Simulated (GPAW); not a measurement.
### TlCl: optical spectrum from first principles

The structure is cubic, space group Pm-3m (No. 221). Conventional cell: a = 3.834 Å, b = 3.834 Å, c = 3.834 Å, α = 90.00°, β = 90.00°, γ = 90.00°. Nearest to Tl lie 8 Cl at 3.32 Å. Nearest to Cl lie 8 Tl at 3.32 Å. Farther neighbours and most contacts between anions are not listed.

```xyz
2
Lattice="3.8340 0.0000 0.0000 0.0000 3.8340 0.0000 0.0000 0.0000 3.8340" Properties=species:S:1:pos:R:3 pbc="T T T"
Tl    0.0000    0.0000    0.0000
Cl    1.9170    1.9170    1.9170
```

```yaml
method: DFT, PBE, plane-wave PAW (GPAW data sets), scalar-relativistic, RPA, optical limit (and 2 further levels or steps)
program: GPAW 26.7.0
settings_of_one_run: response mesh 9×9×9, line width 0.15 eV, local field cutoff 50 eV, cutoff 500 eV, RPA kernel
cost: 3 runs, 47 s in all on 1 thread of Arm Neoverse V2, shared host (the runs of this entry)
notes: The database entry behind the starting cell differs from later determinations by our own check (0.1 to 0.3 % short, probably kX units). Excitons and phonon-assisted transitions are missing; PBE gaps are as a rule too small, which pulls the onset down and ε∞ up, while the missing spin-orbit coupling works the other way with such heavy atoms. Distinct maxima of Im ε, read by a parabola through the highest points, lie at 2.79 eV (1.9), 5.34 eV (9.6), 7.82 eV (3.0) and 10.53 eV (1.9).
electronic_dielectric_constant_eps_infinity_mean_over_x_y_and_z_by_symmetry_where_fewer_were_run_rpa: 4.98
main_peak_of_im_epsilon_first_axis: 5.34 eV
```

At this level (PBE, RPA) TlCl has ε∞ = 4.98 and n = 2.25 at 1550 nm, and Im ε peaks at 5.3 eV. On the mesh the gap is 2.32 eV and the least direct gap 2.32 eV.

[Machine, clock and banner lines and Python warnings are left out of the logs.]

[Logs are printed without paths, hosts, clocks, repeated set-up lines and the standing remarks that a program may print on its own settings, such as how far it seeks lower states.]

[Hosts, paths, dates, database ids (printed as entryN), source tags and the programs' standing remarks are cut or masked in the printed files.]
